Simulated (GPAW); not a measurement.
# InP: accuracy against cost in an optics calculation

Aim: the k-mesh of the sum at mesh points that the static response and the spectrum of InP need.

Calculated with GPAW 26.7.0; DFT, PBE, plane-wave PAW (GPAW data sets), scalar-relativistic, RPA, optical limit.

The database entry behind the starting cell differs from later determinations by our own check (0.1 to 0.3 % short, probably kX units), so it need not match the best structure at ambient conditions.

## Step 1: Set-up

It takes space group F-43m (No. 216, cubic). Conventional cell: a = 5.861 Å, b = 5.861 Å, c = 5.861 Å, α = 90.00°, β = 90.00°, γ = 90.00°. Nearest to In lie 4 P at 2.54 Å. Nearest to P lie 4 In at 2.54 Å. Farther neighbours are not listed.

## Step 2: Ground state

First the ground state: is it a metal or has it a gap?

Input file gs.py:

```python
from ase import Atoms
from ase.dft.bandgap import bandgap
from gpaw import GPAW, PW, FermiDirac

atoms = Atoms(['In', 'P'],
              cell=[[0.000000000000, 2.930500000000, 2.930500000000],
                    [2.930500000000, 0.000000000000, 2.930500000000],
                    [2.930500000000, 2.930500000000, 0.000000000000]],
              scaled_positions=[[0.000000000000, 0.000000000000, 0.000000000000],
                                [0.750000000000, 0.750000000000, 0.750000000000]],
              pbc=[True, True, True])
atoms.calc = GPAW(mode=PW(550), xc='PBE', kpts={'size': (7, 7, 7), 'gamma': True},
                  occupations=FermiDirac(0.05), maxiter=150, txt='gs.txt')
print('energy (eV)', atoms.get_potential_energy())
print('Fermi level (eV)', atoms.calc.get_fermi_level())
print('valence electrons', atoms.calc.get_number_of_electrons())
print('gap (eV)', bandgap(atoms.calc, output=None)[0])
print('direct gap (eV)', bandgap(atoms.calc, direct=True, output=None)[0])
atoms.calc.write('gs.gpw')
```

Command:

```sh
OMP_NUM_THREADS=1 python gs.py
```

Numbers of over 12 decimals in the logs are rounded to 6 here.

Output:

```text
__  _  _
 | _ |_)|_||  |
 |__||  | ||/\| - 26.7.0

Versions:
  Python: 3.12.14
  ASE:    3.29.0
  Numpy:  2.5.5
  Scipy:  1.18.1
  Libxc:  7.0.0

Input parameters:
  mode=PW(ecut=550.0),
  kpts=MonkhorstPack(size=(7, 7, 7), gamma=True),
  maxiter=150,
  occupations=Occupations(name='fermi-dirac', width=0.05, fixmagmom=False),
  xc=XC(name='PBE')

Diagonalizing LCAO Hamiltonian
Converting LCAO to pw mode

[...]
|          1 |        -9.182 |     2.000 |
|          2 |        -9.182 |     2.000 |
[...]
|         11 |         8.982 |     0.000 |
|         12 |         8.982 |     0.000 |

Gap: 0.710 eV
Transition (v -> c):
  (s=0, k=0, n=8, [0.00, 0.00, 0.00]) -> (s=0, k=0, n=9, [0.00, 0.00, 0.00])
No difference between direct/indirect transitions

--- standard output ---
energy (eV) -8.605953
Fermi level (eV) 5.303136
valence electrons 18.0
gap (eV) 0.710206
direct gap (eV) 0.710206
[key lines of the parts left out:]
Converged in 9 steps
Free energy:      -8.605957
dipole moment: (-16.909246, -16.909246, -16.909246)  # |e|*Ang
```

It took 9.3 s on 1 thread of Arm Neoverse V1, shared host; peak memory 0.15 GiB.

There is a gap, 0.71 eV on this mesh (points off the mesh can give less), so no carriers' term is needed.

## Step 3: Bands for the response

At the fixed density, many empty bands are solved on the mesh of the response, since the spectrum sums over them.

Input file nscf.py:

```python
from ase.dft.bandgap import bandgap
from gpaw import GPAW, FermiDirac

calc = GPAW('gs.gpw').fixed_density(kpts={'size': (12, 12, 12), 'gamma': True}, nbands=44, convergence={'bands': 38},
                                    occupations=FermiDirac(0.001), txt='nscf.txt')
print('gap (eV)', bandgap(calc, output=None)[0])
print('direct gap (eV)', bandgap(calc, direct=True, output=None)[0])
print('top band over the Fermi level (eV)', min(calc.get_eigenvalues(kpt=k)[37] for k in range(len(calc.get_ibz_k_points()))) - calc.get_fermi_level())
calc.write('full.gpw', mode='all')
```

Command:

```sh
OMP_NUM_THREADS=1 python nscf.py
```

Output:

```text
Diagonalizing LCAO Hamiltonian
Converting LCAO to pw mode
convergence criteria:
- Maximum integral of absolute [eigenst]ate change: 4e-08 eV^2 / valence electron
maximum number of iterations: 150

SCF iterations
|iter     |      energy | eigst |  dens |
|iter:   1||             | +3.73 |       |
|iter:   2||             | +2.25 |       |
|iter:   3||             | +1.28 |       |
[...]
|iter:  13||             | -6.70 |       |
|iter:  14||             | -7.27 |       |
|iter:  15||             | -7.77c|       |
SCF steps: 15
  __  _  _
 | _ |_)|_||  |
 |__||  | ||/\| - 26.7.0

Versions:
  Python: 3.12.14
  ASE:    3.29.0
  Numpy:  2.5.5
  Scipy:  1.18.1
  Libxc:  7.0.0

Input parameters:
  mode=PW(ecut=550.0),
  convergence={'bands': 38},
  gpts=array([24, 24, 24]),
  kpts=MonkhorstPack(size=(12, 12, 12), gamma=True),
  maxiter=150,
  nbands=44,
  occupations=Occupations(name='fermi-dirac', width=0.001, fixmagmom=False),
  parallel={},
  xc=XC(name='PBE')

--- standard output ---
gap (eV) 0.710206
direct gap (eV) 0.710206
top band over the Fermi level (eV) 31.822789
```

Elapsed: 2.2 min, on 1 thread; peak memory 0.25 GiB.

## Step 4: Dielectric function, RPA

Local fields let the induced charge screen the field inside the cell, which as a rule lowers ε, most along directions where the density is uneven.

Input file df.py:

```python
from gpaw.response.df import DielectricFunction

df = DielectricFunction('full.gpw', frequencies={'type': 'nonlinear', 'domega0': 0.03, 'omega2': 8},
                        ecut=70,
                        eta=0.12,
                        nbands=38,
                        txt='df.txt')
for direction in ['x']:
    df.get_dielectric_function(xc='RPA', direction=direction, filename=f'df_{direction}.csv')
```

Command:

```sh
OMP_NUM_THREADS=1 python df.py
```

Output:

```text
Using integrator: PointIntegrator
NonLinearFrequencyDescriptor(from 0.000 to 49.845 eV, 465 points)
Nonperiodic BCs:  [False False False]
Using integrator: PointIntegrator
NonLinearFrequencyDescriptor(from 0.000 to 49.845 eV, 465 points)
Nonperiodic BCs:  [False False False]

Calculating chi0 body with:
    Ground state adapter containing:
    Number of spins: 1
    Number of kpoints: 1728
    Number of irreducible kpoints: 72
    Number of completely occupied states: 9
    Number of partially occupied states: 9

    Linear response parametrization:
    q_c: [0.0, 0.0, 0.0]
[...]
Calculating chi0 optical extensions with:
    Ground state adapter containing:
    Number of spins: 1
    Number of kpoints: 1728
    Number of irreducible kpoints: 72
    Number of completely occupied states: 9
    Number of partially occupied states: 9

    Linear response parametrization:
    Number of frequency points: 465
    Planewave cutoff: 70.0
    Number of bands: 38
    Number of planewaves: 59
    Broadening (eta): 0.12
Integrating chi0 head and wings.

Symmetries of q_c:
    Direct symmetries (Uq -> q): 24
    Indirect symmetries (TUq -> q): 24
In total 48 allowed symmetries.

72 groups of equivalent kpoints. 95.833333% reduction.

Integral kind: spectral function wings
```

Elapsed: 16 s, on 1 thread; peak memory 0.3 GiB.

The Im ε, E ∥ x has structure finer than the step of the table below, so its rows give means over 0.25 eV, whole bins alone (the curve runs from 0 to 14.0 eV). Peaks (eV: height): 0.716: 3.41, 2.470: 10.1, 3.098: 11.1, 4.290: 16.9.

Sum at mesh points, not converged in k; values under the direct gap are tails of Lorentzian lines. The Im ε, E ∥ x by photon energy; means over each step:

photon energy (eV), Im ε, E ∥ x and a bar:
```
     0.25        0.2 
     0.50        1.1 ##
     0.75        2.6 #####
     1.00        1.0 #
     1.25        1.5 ##
     1.50        3.1 ######
     1.75        2.3 ####
     2.00        4.3 ########
     2.25        5.4 ##########
     2.50        9.1 #################
     2.75        7.5 ##############
     3.00        9.5 ##################
     3.25        8.5 ################
     3.50        8.2 ###############
     3.75        9.6 ##################
     4.00       12.4 #######################
     4.25       15.8 ##############################
     4.50       14.2 ###########################
     4.75       14.7 ############################
     5.00       11.0 #####################
     5.25        7.9 ###############
     5.50        7.1 #############
     5.75        7.3 ##############
     6.00        6.6 ############
     6.25        7.5 ##############
     6.50        5.9 ###########
     6.75        4.3 ########
     7.00        3.8 #######
     7.25        3.5 ######
     7.50        3.0 #####
     7.75        2.7 #####
     8.00        2.6 #####
     8.25        2.5 ####
     8.50        2.3 ####
     8.75        2.2 ####
     9.00        1.6 ###
     9.25        1.5 ##
     9.50        1.4 ##
     9.75        1.5 ###
    10.00        1.5 ##
    10.25        1.2 ##
    10.50        1.1 ##
    10.75        0.9 #
    11.00        0.8 #
    11.25        0.8 #
    11.50        0.7 #
    11.75        0.6 #
    12.00        0.6 #
    12.25        0.5 #
    12.50        0.5 #
    12.75        0.5 #
    13.00        0.6 #
    13.25        0.5 #
    13.50        0.5 
    13.75        0.4
```

## Step 5: K-mesh of the sum at mesh points

A plain sum over mesh points converges slowly, because sharp features of the joint density of states are sampled at few places.

df.py is that of step 4.

Each run of this series follows a band step on its own mesh, and only the first axis is run.

```tsv
k-mesh of the sum at mesh points	electronic dielectric constant ε∞, mean over x, y and z (by symmetry where fewer were run)	against the last (%)	curve against the last (%)	time	memory (GiB)
5×5×5	26.93	+159.61	79.8	24 s	0.29
6×6×6	19.68	+89.66	52.2	36 s	0.29
7×7×7	15.93	+53.57	36.5	45 s	0.29
9×9×9	12.6	+21.45	26.2	73 s	0.3
10×10×10	11.83	+14.04	21.5	96 s	0.3
12×12×12	11	+6.06	12.0	2.5 min	0.3
14×14×14	10.63	+2.42	10.1	3.6 min	0.31
17×17×17	10.38	+0.00	0.0	5.6 min	0.32
```

The curve's departure is the area between Im ε of a run and of the last, over the area under the last, as far as both reach. Times are for 1 thread of Arm Neoverse V1, shared host, the bands' step included.

The Im ε has structure finer than the step of the table below, so its rows give means over 0.5 eV, whole bins alone (the curve runs from 0 to 14.0 eV). Peaks (eV: height): 5×5×5 0.72: 44.0, 2.47: 31.8, 4.24: 38.1; 10×10×10 0.72: 5.72, 1.63: 5.39, 2.43: 9.77, 3.30: 10.2, 4.24: 22.3, 5.08: 15.3; 17×17×17 2.82: 10.4, 4.33: 18.0.

The runs together. The Im ε by photon energy; means over each step:

```tsv
photon energy (eV)	5×5×5	10×10×10	17×17×17
0.5	16.8	2.28	0.597
1.0	11.9	1.80	1.35
1.5	2.17	3.01	2.10
2.0	9.94	4.16	3.70
2.5	22.3	8.15	7.87
3.0	3.58	8.39	9.39
3.5	7.90	8.27	7.78
4.0	22.8	14.0	12.5
4.5	17.9	12.5	16.3
5.0	6.48	12.6	9.27
5.5	3.85	8.03	8.41
6.0	7.40	6.25	6.97
6.5	3.20	5.43	5.52
7.0	3.80	4.05	3.89
7.5	5.42	3.26	3.06
8.0	2.99	2.55	2.62
8.5	3.22	2.10	2.21
9.0	1.75	1.83	1.80
9.5	1.17	1.59	1.46
10.0	0.830	1.25	1.35
10.5	0.673	1.09	1.11
11.0	1.39	0.883	0.876
11.5	0.665	0.739	0.719
12.0	0.638	0.573	0.592
12.5	0.601	0.564	0.530
13.0	0.510	0.518	0.539
13.5	0.426	0.479	0.484
```

The last two runs still differ by 2.4 %, so the k-mesh of the sum at mesh points isn't converged to 1 % within this series. The curve still moves by 10 % between the last two runs.

## Step 6: Results

| Property | Result |
| --- | --- |
| k-mesh of the sum at mesh points | not converged (10.38, 5.6 min) |

What this shows:  Not converged here: k-mesh of the sum at mesh points. The cheapest run is off by 159.6 %. The other settings weren't varied here. Convergence concerns the numerics only. Excitons and phonon-assisted transitions are missing; PBE gaps are as a rule too small, which pulls the onset down and ε∞ up. Spin-orbit coupling is left out although heavy atoms are present. In the base run the sum runs over mesh points 0.15 Å⁻¹ apart with no interpolation, so peaks are partly noise of the mesh; over so small a direct gap single mesh points weigh heavily, so ε∞, n and their changes from run to run can be far off.

[Machine, clock and banner lines and Python warnings are left out of the logs.]

[Logs are printed without paths, hosts, clocks, repeated set-up lines and the standing remarks that a program may print on its own settings, such as how far it seeks lower states.]

[Hosts, paths, dates, database ids (printed as entryN), source tags and the programs' standing remarks are cut or masked in the printed files.]
